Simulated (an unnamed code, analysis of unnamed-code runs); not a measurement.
# Charge state 0 of V_O (site 2) in Li2Si2O5 (Ccc2)

One charge state (0) of a vacancy in Li2Si2O5 (Ccc2), run in a cell of 216 host atoms with 1 O taken out.

Method: plane-wave PAW DFT, PBEsol; relaxation and single points of a defect supercell, in the unnamed code.

**1. The starting structure**

The cell holds 215 atoms: 48 Li, 48 Si and 119 O. Cell: a = 11.652 Å, b = 14.671 Å, c = 14.369 Å, α = 90.0°, β = 90.0°, γ = 90.0°. It derives from Li2Si2O5 (space group Ccc2). Nearest the centre at fractional (0.453, 0.363, 0.643): Si52 at 1.66 Å, Si190 at 1.66 Å, Li75 at 2.04 Å, O174 at 2.64 Å, O210 at 2.64 Å, O204 at 2.65 Å, O60 at 2.67 Å, O58 at 2.67 Å.

Screening for the image-charge correction: ε∞ = (2.52, 2.54, 2.57), ε0 = (5.05, 4.97, 5.61), from a response run on this crystal (DFPT, PBEsol) at that run's own cell.

The cell's shortest repeat is 11.7 Å.

**2. Geometry, PBEsol**

Each atom starts 0.08 Å or so off its site in a random direction. Forces are taken at the zone centre alone.

Contents of q0.relax_smeared/input.yaml:

```yaml
crystal:
  lattice:
    - [-5.82605845, 0.0, 0.0]
    - [0.0, 14.67097031, 0.0]
    - [0.0, 0.0, -4.78970753]
  atoms:
    - { symbol: Li, position: [0.1520884, 0.05748751, 0.5963174] }
    - { symbol: Li, position: [0.6520884, 0.55748751, 0.5963174] }
    - { symbol: Li, position: [0.1520884, 0.94251249, 0.0963174] }
    - { symbol: Li, position: [0.6520884, 0.44251249, 0.0963174] }
    - { symbol: Li, position: [0.3479116, 0.55748751, 0.0963174] }
    - { symbol: Li, position: [0.8479116, 0.05748751, 0.0963174] }
    - { symbol: Li, position: [0.3479116, 0.44251249, 0.5963174] }
    - { symbol: Li, position: [0.8479116, 0.94251249, 0.5963174] }
    - { symbol: Si, position: [0.34408784, 0.14774883, 0.09358496] }
    - { symbol: Si, position: [0.84408784, 0.64774883, 0.09358496] }
    - { symbol: Si, position: [0.15591216, 0.35225117, 0.09358496] }
    - { symbol: Si, position: [0.65591216, 0.85225117, 0.09358496] }
    - { symbol: Si, position: [0.15591216, 0.64774883, 0.59358496] }
    - { symbol: Si, position: [0.65591216, 0.14774883, 0.59358496] }
    - { symbol: Si, position: [0.34408784, 0.85225117, 0.59358496] }
    - { symbol: Si, position: [0.84408784, 0.35225117, 0.59358496] }
    - { symbol: O, position: [0.33174718, 0.57100984, 0.49888785] }
    - { symbol: O, position: [0.83174718, 0.07100984, 0.49888785] }
    - { symbol: O, position: [0.33174718, 0.42899016, 0.99888785] }
    - { symbol: O, position: [0.83174718, 0.92899016, 0.99888785] }
    - { symbol: O, position: [0.25, 0.75, 0.53445223] }
    - { symbol: O, position: [0.75, 0.25, 0.53445223] }
    - { symbol: O, position: [0.16825282, 0.92899016, 0.49888785] }
    - { symbol: O, position: [0.66825282, 0.42899016, 0.49888785] }
    - { symbol: O, position: [0.25, 0.25, 0.03445223] }
    - { symbol: O, position: [0.75, 0.75, 0.03445223] }
    - { symbol: O, position: [0.40512966, 0.8628393, 0.93031634] }
    - { symbol: O, position: [0.90512966, 0.3628393, 0.93031634] }
    - { symbol: O, position: [0.40512966, 0.1371607, 0.43031634] }
    - { symbol: O, position: [0.90512966, 0.6371607, 0.43031634] }
    - { symbol: O, position: [0.09487034, 0.3628393, 0.43031634] }
    - { symbol: O, position: [0.59487034, 0.8628393, 0.43031634] }
    - { symbol: O, position: [0.09487034, 0.6371607, 0.93031634] }
    - { symbol: O, position: [0.59487034, 0.1371607, 0.93031634] }
    - { symbol: O, position: [0.16825282, 0.07100984, 0.99888785] }
    - { symbol: O, position: [0.66825282, 0.57100984, 0.99888785] }
  supercell: [2, 1, 3]
  defects: [{ vacancy: 63 }]
basis:
  ecutwfc: 420
  xc_grid: 2
hamiltonian:
  xc: pbesol
kpoints:
  mp_grid: { grid: [1, 1, 1] }
scf:
  occupations: { method: fermi_dirac, width: 0.01 }
  max_iter: 100
output:
  forces: true
  charged_corrections: { epsilon: [2.52, 2.54, 2.57], static_epsilon: [5.05, 4.97, 5.61] }
relax:
  f_tol: 0.01
  max_steps: 80
  random_displacement: { amplitude: 0.08, seed: 8 }
checkpoint:
  write: "../q0.relax_smeared.run"
  compress: false
  write_wavefunctions: true
  write_every: 100000
```

Launch:

```bash
> dft run input.yaml --threads 4 --pin off --max-ram 15073MiB --backend cpu --events-out ev --progress --plain --runs-dir out
```

Numbers of over 12 decimals in the logs are rounded to 6 here.

Log:

```text
[... repeated set-up lines and file paths are left out, and long positions are rounded to six places ...]
Engine: dft, aarch64-unknown-linux-gnu
Pseudopotentials: kind: paw
Pseudopotential: Li, paw, valence charge 3, recommended cutoff 420 eV (normal), Li.paw
Pseudopotential: Si, paw, valence charge 4, recommended cutoff 420 eV (normal), Si.paw
Pseudopotential: O, paw, valence charge 6, recommended cutoff 420 eV (normal), O.paw
Functional definition: PBEsol
  exchange = pbesol_x
  correlation = pbesol_c
Crystal: 215 atoms, lattice volume = 2456.371 Å³
Basis set: ecut = 420 eV, 47987 PW (Γ), exchange–correlation on 160×200×200 points (8 copies of the dense FFT grid, shifted against one another)
Bands: 740, of which v1, the nominal top of the filled ones, is band 525 counted from 1 (524 counted from 0)
Symmetry: 1 space group operations
k-points: 1
Non-local potential: Li, projectors of the file, l = 0: 3, l = 1: 2, l = 2: 1
Non-local potential: Si, projectors of the file, l = 0: 2, l = 1: 2, l = 2: 2
Non-local potential: O, projectors of the file, l = 0: 2, l = 1: 2, l = 2: 1
PAW form: soft (Blöchl's): semilocal exchange-correlation on the pseudo side does not see the compensation charge
PAW frozen core: Si, regenerated for the run's functional, and the local potential with it (the file was generated under x = pbe(κ = 0.804, μ = 0.219515), c = pbe(β = 0.066725))
PAW frozen core: O, regenerated for the run's functional, and the local potential with it (the file was generated under x = pbe(κ = 0.804, μ = 0.219515), c = pbe(β = 0.066725))
PAW one-centre angular grid: Li, 110 points (default); XC on 64 Gauss nodes
PAW one-centre angular grid: Si, 110 points (default); XC on 64 Gauss nodes
PAW one-centre angular grid: O, 110 points (default); XC on 64 Gauss nodes
Initial density: superposition of atomic densities (neutral atoms: chi_scale 0, normalization atom), corrected by the library's trained network
Initial wavefunctions: pseudopotential atomic-orbital guess
Functional: x = pbesol(κ = 0.804, μ = 0.123457), c = pbesol(β = 0.046)
SCF iter   1: F=—  HF=-106568.385608 eV  |F-HF|=—  |Δ(HF+E_count)|=         —  Δρ=1.18e-2  dr2=2.86e0  ethr=1.77e-3  ⟨swp⟩=6.0  Hψ=3295  notcnv=0  defer=102
preconditioner: auto → Resta (q_TF=auto, 2.368 Å⁻¹)  ε∞=3.1  [insulator: Δε(μ)=3.231 eV  Ē_g=16.085 eV  σ=0.010 eV  W_gap=1.00  n_scr=548 (ndim 8)  ℏωp=23.1 eV  f_vac=0.112  D(μ)=0.00/eV (n_scr^D=0)  ε∞_Penn≈3.1]
SCF iter   2: F=—  HF=-106567.564376 eV  |F-HF|=—  |Δ(HF+E_count)|=   8.21e-1  Δρ=2.24e-3  dr2=1.09e-1  ethr=2.73e-4  ⟨swp⟩=2.0  Hψ=1148  notcnv=0  defer=208
SCF iter   3: F=—  HF=-106567.546461 eV  |F-HF|=—  |Δ(HF+E_count)|=   1.79e-2  Δρ=9.53e-4  dr2=3.55e-2  ethr=1.04e-5  ⟨swp⟩=2.0  Hψ=912  notcnv=0  defer=208
SCF iter   4: F=—  HF=-106567.545030 eV  |F-HF|=—  |Δ(HF+E_count)|=   1.43e-3  Δρ=8.50e-4  dr2=1.82e-2  ethr=3.38e-6  ⟨swp⟩=2.0  Hψ=913  notcnv=0  defer=208
SCF iter   5: F=—  HF=-106567.541481 eV  |F-HF|=—  |Δ(HF+E_count)|=   3.55e-3  Δρ=1.65e-4  dr2=1.21e-3  ethr=1.73e-6  ⟨swp⟩=3.0  Hψ=1365  notcnv=0  defer=208
SCF iter   6: F=—  HF=-106567.538840 eV  |F-HF|=—  |Δ(HF+E_count)|=   2.64e-3  Δρ=7.15e-5  dr2=1.30e-4  ethr=1.15e-7  ⟨swp⟩=2.0  Hψ=1037  notcnv=0  defer=208
SCF iter   7: F=—  HF=-106567.538871 eV  |F-HF|=—  |Δ(HF+E_count)|=   3.09e-5  Δρ=2.90e-5  dr2=1.88e-5  ethr=1.24e-8  ⟨swp⟩=2.0  Hψ=934  notcnv=0  defer=208
SCF iter   8: F=-106567.538881 eV  HF=-106567.538879 eV  |F-HF|=1.99e-6  |Δ(HF+E_count)|=   8.53e-6  Δρ=6.73e-6  dr2=1.43e-6  ethr=2.38e-10  ⟨swp⟩=3.0  Hψ=2172  notcnv=0
SCF 1 converged in 8 iterations: F = -106567.538881 eV  dr2 = 1.43e-6
  greatest PAW one-centre occupation: 1.000 electrons in one spin orbital (limit 2), on the Li atom at site 4 (counted from 0), in its partial waves of l = 0
relax step   1: F+E_penalty+E_count = -106567.53888103 eV  Δ(F+E_penalty+E_count) = +0.000e0 eV  max|allowed force component| = 7.838e0 eV/Å  Δτ_max = 0.0000 Å  (8 SCF iters, dr2 threshold 2.50e-6 eV, accepted)
[... the SCF cycles and remarks between the steps are left out from here to the last step ...]
relax step   2: F+E_penalty+E_count = -106577.94485723 eV  Δ(F+E_penalty+E_count) = -1.041e1 eV  max|allowed force component| = 4.432e0 eV/Å  Δτ_max = 0.1956 Å  (7 SCF iters, dr2 threshold 1.00e-4 eV, accepted)
relax step   3: F+E_penalty+E_count = -106583.95600692 eV  Δ(F+E_penalty+E_count) = -6.011e0 eV  max|allowed force component| = 1.262e0 eV/Å  Δτ_max = 0.1967 Å  (8 SCF iters, dr2 threshold 1.00e-4 eV, accepted)
relax step   4: F+E_penalty+E_count = -106584.31959502 eV  Δ(F+E_penalty+E_count) = -3.636e-1 eV  max|allowed force component| = 2.101e0 eV/Å  Δτ_max = 0.2000 Å  (6 SCF iters, dr2 threshold 1.00e-4 eV, accepted)
relax step   5: F+E_penalty+E_count = -106584.62463283 eV  Δ(F+E_penalty+E_count) = -3.050e-1 eV  max|allowed force component| = 5.124e-1 eV/Å  Δτ_max = 0.1523 Å  (6 SCF iters, dr2 threshold 1.00e-4 eV, accepted)
relax step   6: F+E_penalty+E_count = -106584.65280396 eV  Δ(F+E_penalty+E_count) = -2.817e-2 eV  max|allowed force component| = 1.882e-1 eV/Å  Δτ_max = 0.0366 Å  (6 SCF iters, dr2 threshold 1.64e-5 eV, accepted)
relax step   7: F+E_penalty+E_count = -106584.65999079 eV  Δ(F+E_penalty+E_count) = -7.187e-3 eV  max|allowed force component| = 1.888e-1 eV/Å  Δτ_max = 0.0222 Å  (6 SCF iters, dr2 threshold 2.21e-6 eV, accepted)
relax step   8: F+E_penalty+E_count = -106584.66196811 eV  Δ(F+E_penalty+E_count) = -1.977e-3 eV  max|allowed force component| = 1.690e-2 eV/Å  Δτ_max = 0.0127 Å  (5 SCF iters, dr2 threshold 4.80e-6 eV, accepted)
relax step   9: F+E_penalty+E_count = -106584.66187888 eV  Δ(F+E_penalty+E_count) = +8.924e-5 eV  max|allowed force component| = 2.637e-2 eV/Å  Δτ_max = 0.0148 Å  (7 SCF iters, rejected (line search))
relax step  10: F+E_penalty+E_count = -106584.66196859 eV  Δ(F+E_penalty+E_count) = -4.775e-7 eV  max|allowed force component| = 1.700e-2 eV/Å  Δτ_max = 0.0000 Å  (7 SCF iters, accepted)
relax step  11: F+E_penalty+E_count = -106584.66187500 eV  Δ(F+E_penalty+E_count) = +9.360e-5 eV  max|allowed force component| = 2.662e-2 eV/Å  Δτ_max = 0.0149 Å  (7 SCF iters, rejected (line search))
relax step  12: F+E_penalty+E_count = -106584.66211572 eV  Δ(F+E_penalty+E_count) = -1.471e-4 eV  max|allowed force component| = 2.191e-2 eV/Å  Δτ_max = 0.0058 Å  (6 SCF iters, accepted)
relax step  13: F+E_penalty+E_count = -106584.66219734 eV  Δ(F+E_penalty+E_count) = -8.162e-5 eV  max|allowed force component| = 6.050e-3 eV/Å  Δτ_max = 0.0022 Å  (4 SCF iters, dr2 threshold 4.80e-7 eV, accepted)
iter 1 solved again at ethr=5.95e-11 eV; its pass at ethr=3.10e-3 eV (dr2=6.25e-7 eV) is discarded
SCF iter   1: F=—  HF=-106584.664265 eV  |F-HF|=—  |Δ(HF+E_count)|=         —  Δρ=7.57e-6  dr2=6.72e-7  ethr=5.95e-11  ⟨swp⟩=3.0  Hψ=2549  notcnv=0  defer=209
SCF iter   2: F=—  HF=-106584.662197 eV  |F-HF|=—  |Δ(HF+E_count)|=   2.07e-3  Δρ=3.25e-6  dr2=1.88e-7  ethr=5.95e-11  ⟨swp⟩=4.0  Hψ=1581  notcnv=0  defer=209
SCF iter   3: F=-106584.662197 eV  HF=-106584.662197 eV  |F-HF|=1.95e-8  |Δ(HF+E_count)|=   9.95e-9  Δρ=1.71e-6  dr2=5.89e-8  ethr=9.52e-12  ⟨swp⟩=3.0  Hψ=1675  notcnv=0
SCF 14 converged in 3 iterations: F = -106584.662197 eV  dr2 = 5.89e-8
relax step  14: F+E_penalty+E_count = -106584.66219740 eV  Δ(F+E_penalty+E_count) = -5.867e-8 eV  max|allowed force component| = 6.084e-3 eV/Å  Δτ_max = 0.0000 Å  (3 SCF iters, accepted)
NSCF: frozen V_eff on 1 k-points
the band table was solved once a step of the walk had ended and its energy, with any forces and stress, was formed, with the checks that follow a solve (2849 applications of the Hamiltonian). They found nothing against the state; [...]
SCF converged after 3 iterations
Free energy (F): -106584.662197 eV
Harris-Foulkes:  -106584.662197 eV  (|F-HF|=1.95e-8)
Internal energy: -106584.662197 eV  (E = F + TS)
E sigma→0 (E₀):  -106584.662197 eV
Fermi energy:    5.447359 eV
--- Per-component energies (eV) ---
  E_band       = -7470.668770
  E_kinetic    = 24379.101109
  E_local      = -62144.016072  (includes V_loc(G=0)·N_el)
  E_nonlocal   = 5340.694419
  E_hartree    = 22093.046773
  E_xc         = -11920.405441
  E_vxc        = -14187.372801  (∫ρ·V_xc dr)
  E_paw        = -43119.780094  (= ΣΔE_a)
  E_vpaw       = -5045.473092  (= ΣTr[D̂ρ^β])
  E_aug_tail   = 0.304009  (compensation charges beyond the density's cutoff)
  E_ewald      = -41219.321073
  E_core_change = 5.714173  (= ΣΔE_core)
  E_smearing   = -0.000000  (= −TS)
  E_closure    = -0.000000  (closes the sum)
  Σ components = -106584.662197   (vs F -106584.662197, Δ=0.00e0)
--- Forces (eV/Å), atoms counted from 1 ---
  atom   1  Li    -0.00018728    -0.00037058    -0.00029227
  atom   2  Li     0.00043790     0.00051222    -0.00058068
  [... 49 atoms left out ...]
  atom  52  Si    -0.00169830     0.00051405    -0.00608369
  [... 5 atoms left out ...]
  atom  58  O      0.00006261    -0.00138925     0.00131500
  [... 1 atom left out ...]
  atom  60  O     -0.00027129     0.00010685     0.00218397
  [... 14 atoms left out ...]
  atom  75  Li     0.00121203     0.00093573     0.00045937
  [... 11 atoms left out ...]
  atom  87  Si    -0.00132160     0.00061422     0.00498541
  [... 74 atoms left out ...]
  atom 162  O      0.00008492     0.00012295    -0.00014294
  [... 11 atoms left out ...]
  atom 174  O     -0.00061646    -0.00084008     0.00483520
  [... 15 atoms left out ...]
  atom 190  Si     0.00071409    -0.00051833     0.00172489
  [... 13 atoms left out ...]
  atom 204  O     -0.00111700    -0.00127800    -0.00027068
  [... 5 atoms left out ...]
  atom 210  O     -0.00030009     0.00124183    -0.00211068
  [... 5 atoms left out ...]
  max |Σ_I F_I| component: 8.92e-5 eV/Å
--- Band table (eV) ---
  k-point 0: bands = ["-39.0629", "-38.9440", "-38.7923", "-38.7514", [... 732 left out ...] "14.7688", "14.7795", "14.8032", "14.8292"]
--- Relaxed structure (14 steps of the walk, 12 accepted, 0 SCFs on fresh bases) ---
  F+E_penalty+E_count = -106584.66219740 eV   max|allowed force component| = 6.084e-3 eV/Å
  atoms:
    - { symbol: Li, position: [0.077290, 0.057459, 0.200230] }
    - { symbol: Li, position: [0.327562, 0.555738, 0.199776] }
    [... 49 atoms left out ...]
    - { symbol: Si, position: [0.440979, 0.351064, 0.547056] }
    [... 5 atoms left out ...]
    - { symbol: O, position: [0.385544, 0.250829, 0.523426] }
    [... 1 atom left out ...]
    - { symbol: O, position: [0.347576, 0.428468, 0.522950] }
    [... 14 atoms left out ...]
    - { symbol: Li, position: [0.316946, 0.448572, 0.694950] }
    [... 11 atoms left out ...]
    - { symbol: Si, position: [0.417706, 0.352490, 0.857819] }
    [... 74 atoms left out ...]
    - { symbol: O, position: [0.662056, 0.429950, 0.660354] }
    [... 11 atoms left out ...]
    - { symbol: O, position: [0.552978, 0.363705, 0.474716] }
    [... 15 atoms left out ...]
    - { symbol: Si, position: [0.570185, 0.351555, 0.682234] }
    [... 13 atoms left out ...]
    - { symbol: O, position: [0.626644, 0.249689, 0.674360] }
    [... 5 atoms left out ...]
    - { symbol: O, position: [0.536009, 0.363977, 0.795131] }
    [... 5 atoms left out ...]
```

Wall time 9.1 min (4 threads of Arm Neoverse V2, shared host); peak memory 4.9 GiB.

Step by step:

| step | energy less that of the first step (eV) | largest force component (eV/Å) |
| --- | --- | --- |
| 1 | 0.0000 | 7.8379 |
| 2 | -10.4060 | 4.4324 |
| 3 | -16.4171 | 1.2616 |
| 4 | -16.7807 | 2.1005 |
| 5 | -17.0858 | 0.5124 |
| 6 | -17.1139 | 0.1882 |
| 7 | -17.1211 | 0.1888 |
| 8 | -17.1231 | 0.0169 |
| 9 | -17.1230 | 0.0264 |
| 10 | -17.1231 | 0.0170 |
| 11 | -17.1230 | 0.0266 |
| 12 | -17.1232 | 0.0219 |
| 13 | -17.1233 | 0.0060 |
| 14 | -17.1233 | 0.0061 |

Relaxation steps 9, 11 were tried and not accepted.

The atoms that moved most (Å, from the sites as typed, ahead of the random displacement, the mean shift of all atoms taken out):

| atom | dx | dy | dz | length |
| --- | --- | --- | --- | --- |
| O60 | -0.151 | -0.007 | -0.338 | 0.370 |
| Si52 | -0.214 | -0.016 | -0.231 | 0.316 |
| O210 | 0.139 | 0.018 | 0.212 | 0.254 |
| Si190 | 0.097 | -0.009 | 0.221 | 0.242 |
| O58 | -0.117 | 0.013 | -0.175 | 0.211 |
| Li40 | -0.075 | -0.032 | -0.142 | 0.164 |
| Li75 | 0.112 | 0.090 | 0.052 | 0.153 |
| Si87 | 0.057 | 0.005 | 0.093 | 0.109 |

The largest force component ends at 0.0061 eV/Å, within the tolerance of 0.01 eV/Å. The energy fell by 17.12 eV, counted from the randomly displaced start.

The atoms nearest to the centre after the run:

| atom | distance (Å) |
| --- | --- |
| Si52 | 1.402 |
| Si190 | 1.489 |
| Li75 | 2.151 |
| O60 | 2.328 |
| O210 | 2.387 |
| O58 | 2.507 |
| O162 | 2.643 |
| O204 | 2.658 |
| O174 | 2.692 |

Among the atoms that came to bonding distance: Si190–Si52 2.46 Å (from 3.01).

[end of part 1 of 2]

[Logs are printed without paths, hosts, clocks, repeated set-up lines and the standing remarks that a program may print on its own settings, such as how far it seeks lower states.]

[Hosts, paths, dates, database ids (printed as entryN), source tags and the programs' standing remarks are cut or masked in the printed files.]

[A defect's name tells the site on which it was built; relaxed atoms can leave that site.]

[For some hosts the program warned that the k-mesh of the response run may be too coarse for force constants and the static dielectric constant; such warnings are not shown here.]
